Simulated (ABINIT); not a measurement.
# Cl (Cmce): G0W0 with ABINIT, start to end

How does a plane-wave GW calculation on Cl (Cmce) run from the first input to the gap?

Method: PBE and many-body steps on it, plane waves, in ABINIT 10.8.3.

### 1. The structure

Symmetry: Cmce, No. 64, orthorhombic system. Conventional cell: a = 6.290 Å, b = 4.500 Å, c = 8.210 Å, α = 90.00°, β = 90.00°, γ = 90.00°. Cl has 1 Cl at 2.02 Å nearest.

The cell and positions come from the Crystallography Open Database and are kept as given unless a step says otherwise.

### 2. Ground state

This step: ABINIT 10.8.3; DFT, PBE, plane waves, norm-conserving pseudopotentials.

The ground-state density comes first.

run.abi reads:

```
acell 3*1.0 Angstrom
rprim 
  3.145000000000 -2.250000000000 0.000000000000
  3.145000000000 2.250000000000 0.000000000000
  0.000000000000 0.000000000000 8.210000000000
ntypat 1
znucl 17
natom 4
typat 1 1 1 1
xred 
  0.870000000000 0.130000000000 0.100000000000
  0.630000000000 0.370000000000 0.600000000000
  0.130000000000 0.870000000000 0.900000000000
  0.370000000000 0.630000000000 0.400000000000
pp_dirpath "pseudos"
pseudos "Cl.upf"
ecut 25
ngkpt 6 6 4
nshiftk 1
shiftk 0 0 0
kptopt 1
chksymbreak 0
nband 20
occopt 1
tolvrs 1e-10
nstep 60
prtwf 0
optforces 0
optstress 0
indata_prefix "in"
outdata_prefix "out"
tmpdata_prefix "tmp"
```

Started as:

```sh
$ OMP_NUM_THREADS=1 mpirun -n 8 abinit run.abi > log
```

Numbers of over 12 decimals in the logs are rounded to 6 here.

What it wrote:

```text
.Version 10.8.3 of ABINIT. v10.8.2 released Aug 2026.

 Symmetries : space group Cm c a (# 64); Bravais oC (1-face-center ortho.)
================================================================================
 Values of the parameters that define the memory need of the present run
     intxc =       0    ionmov =       0      iscf =       7    lmnmax =       6
     lnmax =       6     mgfft =      72  mpssoang =       3    mqgrid =    3493
     natom =       4  nloc_mem =       1    nspden =       1   nspinor =       1
    nsppol =       1      nsym =       8    n1xccc =    2501    ntypat =       1
    occopt =       1   xclevel =       2
-    mband =          20        mffmem =           1         mkmem =           5
       mpw =        4710          nfft =       93312          nkpt =          39
================================================================================
  Rough estimation (10% accuracy) of disk space for files :
================================================================================

--------------------------------------------------------------------------------
------------- Echo of variables that govern the present computation ------------
--------------------------------------------------------------------------------
 -outvars: echo values of preprocessed input variables --------
            acell      1.8897261259E+00  1.8897261259E+00  1.8897261259E+00 Bohr

      chksymbreak           0
             ecut      2.50000000E+01 Hartree
-          fftalg         312

              ixc     -101130
              kpt      0.00000000E+00  0.00000000E+00  0.00000000E+00
                       1.66666667E-01  0.00000000E+00  0.00000000E+00
                       3.33333333E-01  0.00000000E+00  0.00000000E+00
                       5.00000000E-01  0.00000000E+00  0.00000000E+00
                       1.66666667E-01  1.66666667E-01  0.00000000E+00
                       3.33333333E-01  1.66666667E-01  0.00000000E+00
                       5.00000000E-01  1.66666667E-01  0.00000000E+00
                      -3.33333333E-01  1.66666667E-01  0.00000000E+00
                      -1.66666667E-01  1.66666667E-01  0.00000000E+00
   [... 28 further rows ...]
                      -3.33333333E-01  3.33333333E-01  5.00000000E-01
                       5.00000000E-01  5.00000000E-01  5.00000000E-01
         kptrlatt        6    0    0      0    6    0      0    0    4
          kptrlen      4.38451851E+01
P           mkmem           5
            natom           4
            nband          20
            ngfft          36      36      72
             nkpt          39
            nstep          60
             nsym           8
           ntypat           1
              occ      2.000000  2.000000  2.000000  2.000000  2.000000  2.000000
                       2.000000  2.000000  2.000000  2.000000  2.000000  2.000000
                       2.000000  2.000000  0.000000  0.000000  0.000000  0.000000
                       0.000000  0.000000
        optforces           0
        optstress           0
            prtwf           0
            rprim      3.1450000000E+00 -2.2500000000E+00  0.0000000000E+00
[...]
spgroup          64

           tolvrs      1.00000000E-10

             xred      8.7000000000E-01  1.3000000000E-01  1.0000000000E-01
[...]
znucl       17.00000

================================================================================

 chkinp: Checking input parameters for consistency.

================================================================================
== DATASET  1 ==================================================================
-   mpi_nproc: 8, omp_nthreads: 1 (-1 if OMP is not activated)

--- !DatasetInfo
iteration_state: {dtset: 1, }
dimensions: {natom: 4, nkpt: 39, mband: 20, nsppol: 1, nspinor: 1, nspden: 1, mpw: 4710, }
cutoff_energies: {ecut:  25.0, pawecutdg:  -1.0, }
electrons: {nelect:   2.80000000E+01, charge:   0.00000000E+00, occopt:   1.00000000E+00, tsmear:   1.00000000E-02, }

 Real(R)+Recip(G) space primitive vectors, cartesian coordinates (Bohr,Bohr^-1):
 R(1)=  5.9431887 -4.2518838  0.0000000  G(1)=  0.0841299 -0.1175949  0.0000000
 R(2)=  5.9431887  4.2518838  0.0000000  G(2)=  0.0841299  0.1175949  0.0000000
 R(3)=  0.0000000  0.0000000 15.5146515  G(3)=  0.0000000  0.0000000  0.0644552
 Unit cell volume ucvol=  7.8410265E+02 bohr^3
 Angles (23,13,12)=  9.00000000E+01  9.00000000E+01  7.11614758E+01 degrees

 getcut: wavevector=  0.0000  0.0000  0.0000  ngfft=  36  36  72
         ecut(hartree)=     25.000   => boxcut(ratio)=   2.06184

--- Pseudopotential description ------------------------------------------------
- Cl Generated using ONCVPSP code by D. R. Hamann
- 17.00000   7.00000  171031                  znucl, zion, pspdat
12 -101130 2 -1 1028                          pspcod,pspxc,lmax,lloc,mmax
     nproj     2     2     2
  pspatm : epsatm=    9.12776517
         --- l  ekb(1:nproj) -->
[...]
pspatm: atomic psp has been read  and splines computed

   1.02230970E+03                                ecore*ucvol(ha*bohr**3)
--------------------------------------------------------------------------------

_setup2: Arith. and geom. avg. npw (full set) are    4682.410    4682.398

================================================================================

--- !BeginCycle
iteration_state: {dtset: 1, }
solver: {iscf: 7, nstep: 60, nline: 4, wfoptalg: 0, }
tolerances: {tolvrs: 1.00E-10, }

     iter   Etot(hartree)      deltaE(h)  residm     vres2
 ETOT  1  -65.563016520983    -6.556E+01 3.387E-02 2.238E+01
 ETOT  2  -65.589223611204    -2.621E-02 7.050E-03 1.956E+00
 ETOT  3  -65.589587263899    -3.637E-04 4.864E-03 1.545E-01
 ETOT  4  -65.589621889147    -3.463E-05 2.148E-03 4.225E-02
 ETOT  5  -65.589627101151    -5.212E-06 9.614E-04 1.292E-03
 ETOT  6  -65.589627199638    -9.849E-08 2.168E-03 7.950E-05
 ETOT  7  -65.589627205584    -5.946E-09 6.894E-04 1.991E-06
 ETOT  8  -65.589627205739    -1.545E-10 6.133E-04 2.591E-07
 ETOT  9  -65.589627205778    -3.976E-11 3.831E-04 4.428E-09
 ETOT 10  -65.589627205781    -2.217E-12 2.141E-04 2.506E-10
 ETOT 11  -65.589627205780     9.095E-13 1.255E-04 5.578E-12

 At SCF step   11       vres2   =  5.58E-12 < tolvrs=  1.00E-10 =>converged.

--- !ResultsGS
iteration_state: {dtset: 1, }
comment   : Summary of ground state results
lattice_vectors:
- [  5.9431887,  -4.2518838,   0.0000000, ]
- [  5.9431887,   4.2518838,   0.0000000, ]
- [  0.0000000,   0.0000000,  15.5146515, ]
lattice_lengths: [   7.30753,    7.30753,   15.51465, ]
lattice_angles: [ 90.000,  90.000,  71.161, ] # degrees, (23, 13, 12)
lattice_volume:   7.8410265E+02
convergence: {deltae:  9.095E-13, res2:  5.578E-12, residm:  1.255E-04, diffor:  0.000E+00, }
etotal    :  -6.55896272E+01
entropy   :   0.00000000E+00
fermie    :  -3.02756789E-02
cartesian_stress_tensor: null
pressure_GPa: null
xred      :
- [  8.7000E-01,   1.3000E-01,   1.0000E-01, Cl]
- [  6.3000E-01,   3.7000E-01,   6.0000E-01, Cl]
- [  1.3000E-01,   8.7000E-01,   9.0000E-01, Cl]
- [  3.7000E-01,   6.3000E-01,   4.0000E-01, Cl]
cartesian_forces: null
force_length_stats: {min: null, max: null, mean: null, }

 Integrated electronic density in atomic spheres:
 ------------------------------------------------
 Atom  Sphere_radius  Integrated_density
[...]
4        2.00000          4.99274342
================================================================================

 ----iterations are completed or convergence reached----

 Mean square residual over all n,k,spin=   23.421E-08; max=  12.545E-05
 reduced coordinates (array xred) for    4 atoms
       0.870000000000      0.130000000000      0.100000000000
       0.630000000000      0.370000000000      0.600000000000
       0.130000000000      0.870000000000      0.900000000000
       0.370000000000      0.630000000000      0.400000000000
 rms dE/dt=  0.0000E+00; max dE/dt=  0.0000E+00; dE/dt below (all hartree)
    1       0.000000000000      0.000000000000      0.000000000000
    2       0.000000000000      0.000000000000      0.000000000000
    3       0.000000000000      0.000000000000      0.000000000000
    4       0.000000000000      0.000000000000      0.000000000000

 cartesian coordinates (angstrom) at end:
    1      3.145000    -1.665000     0.821000
    2      3.145000    -0.585000     4.926000
    3      3.145000     1.665000     7.389000
    4      3.145000     0.585000     3.284000
 length scales=  1.889726125908  1.889726125908  1.889726125908 bohr
              =  1.000000000000  1.000000000000  1.000000000000 angstroms
 prteigrs : about to open file out_EIG
 Fermi (or HOMO) energy (hartree) =  -0.03028   Average Vxc (hartree)=  -0.28844
 Eigenvalues (hartree) for nkpt=  39  k points:
 kpt#   1, nband= 20, wtk=  0.00694, kpt=  0.0000  0.0000  0.0000 (reduced coord)
  -0.64091   -0.63353   -0.49406   -0.47435   -0.22600   -0.19657   -0.12661   -0.12203
  -0.10941   -0.10909   -0.05601   -0.04507   -0.03565   -0.03234    0.06046    0.08112
   0.22390    0.24601    0.29106    0.33966
 prteigrs : prtvol=0 or 1, do not print more k-points.

--- !EnergyTerms
iteration_state     : {dtset: 1, }
comment             : Components of total free energy in Hartree
kinetic             :  2.21312281786970E+01
hartree             :  1.26113106288632E+01
xc                  : -1.77898133417971E+01
Ewald energy        : -4.52935173226236E+01
psp_core            :  1.30379574154858E+00
local_psp           : -4.74110710612954E+01
non_local_psp       :  8.85843997082754E+00
total_energy        : -6.55896272057798E+01
total_energy_eV     : -1.78478467962638E+03
band_energy         : -6.75520836384941E+00

== END DATASET(S) ==============================================================
================================================================================

 -outvars: echo values of variables after computation  --------
           etotal     -6.5589627206E+01
            nband          20
             nkpt          39
          spgroup          64
 [... the other variables as echoed above ...]

 Calculation completed.
```

Wall time 18 s (8 MPI ranks of Arm Neoverse V1, shared host); peak memory 0.73 GiB.

This step gave:

```yaml
total_energy: -1784.7847 eV
gap: 2.469 eV
k_of_the_valence_top: 0.5, 0.5, 0
k_of_the_conduction_bottom: 0, 0, 0
least_direct_gap: 2.525 eV
```

The gap is indirect, with the least direct gap 0.06 eV higher.

(Part 1 of 3 ends here.)

[Paths, hosts, dates, memory and timing lines, banners, echoed tables and standing remarks are left out of the program output.]

[Logs are printed without paths, hosts, clocks, repeated set-up lines and the standing remarks that a program may print on its own settings, such as how far it seeks lower states.]

[Runs of the session that timed out or met a known fault of the program may be left out.]

[Hosts, paths, dates, database ids (printed as entryN), source tags and the programs' standing remarks are cut or masked in the printed files.]

[G0W0 gaps are taken among the corrected bands and points alone; a level outside them can change the order at an edge.]

[Where the unnamed code stands beside ABINIT at settings called matched, ABINIT's density can come from a denser mesh and the files from another edition; pairs whose starting gaps differed by over 0.03 eV were left out, so agreement reads better than it is.]
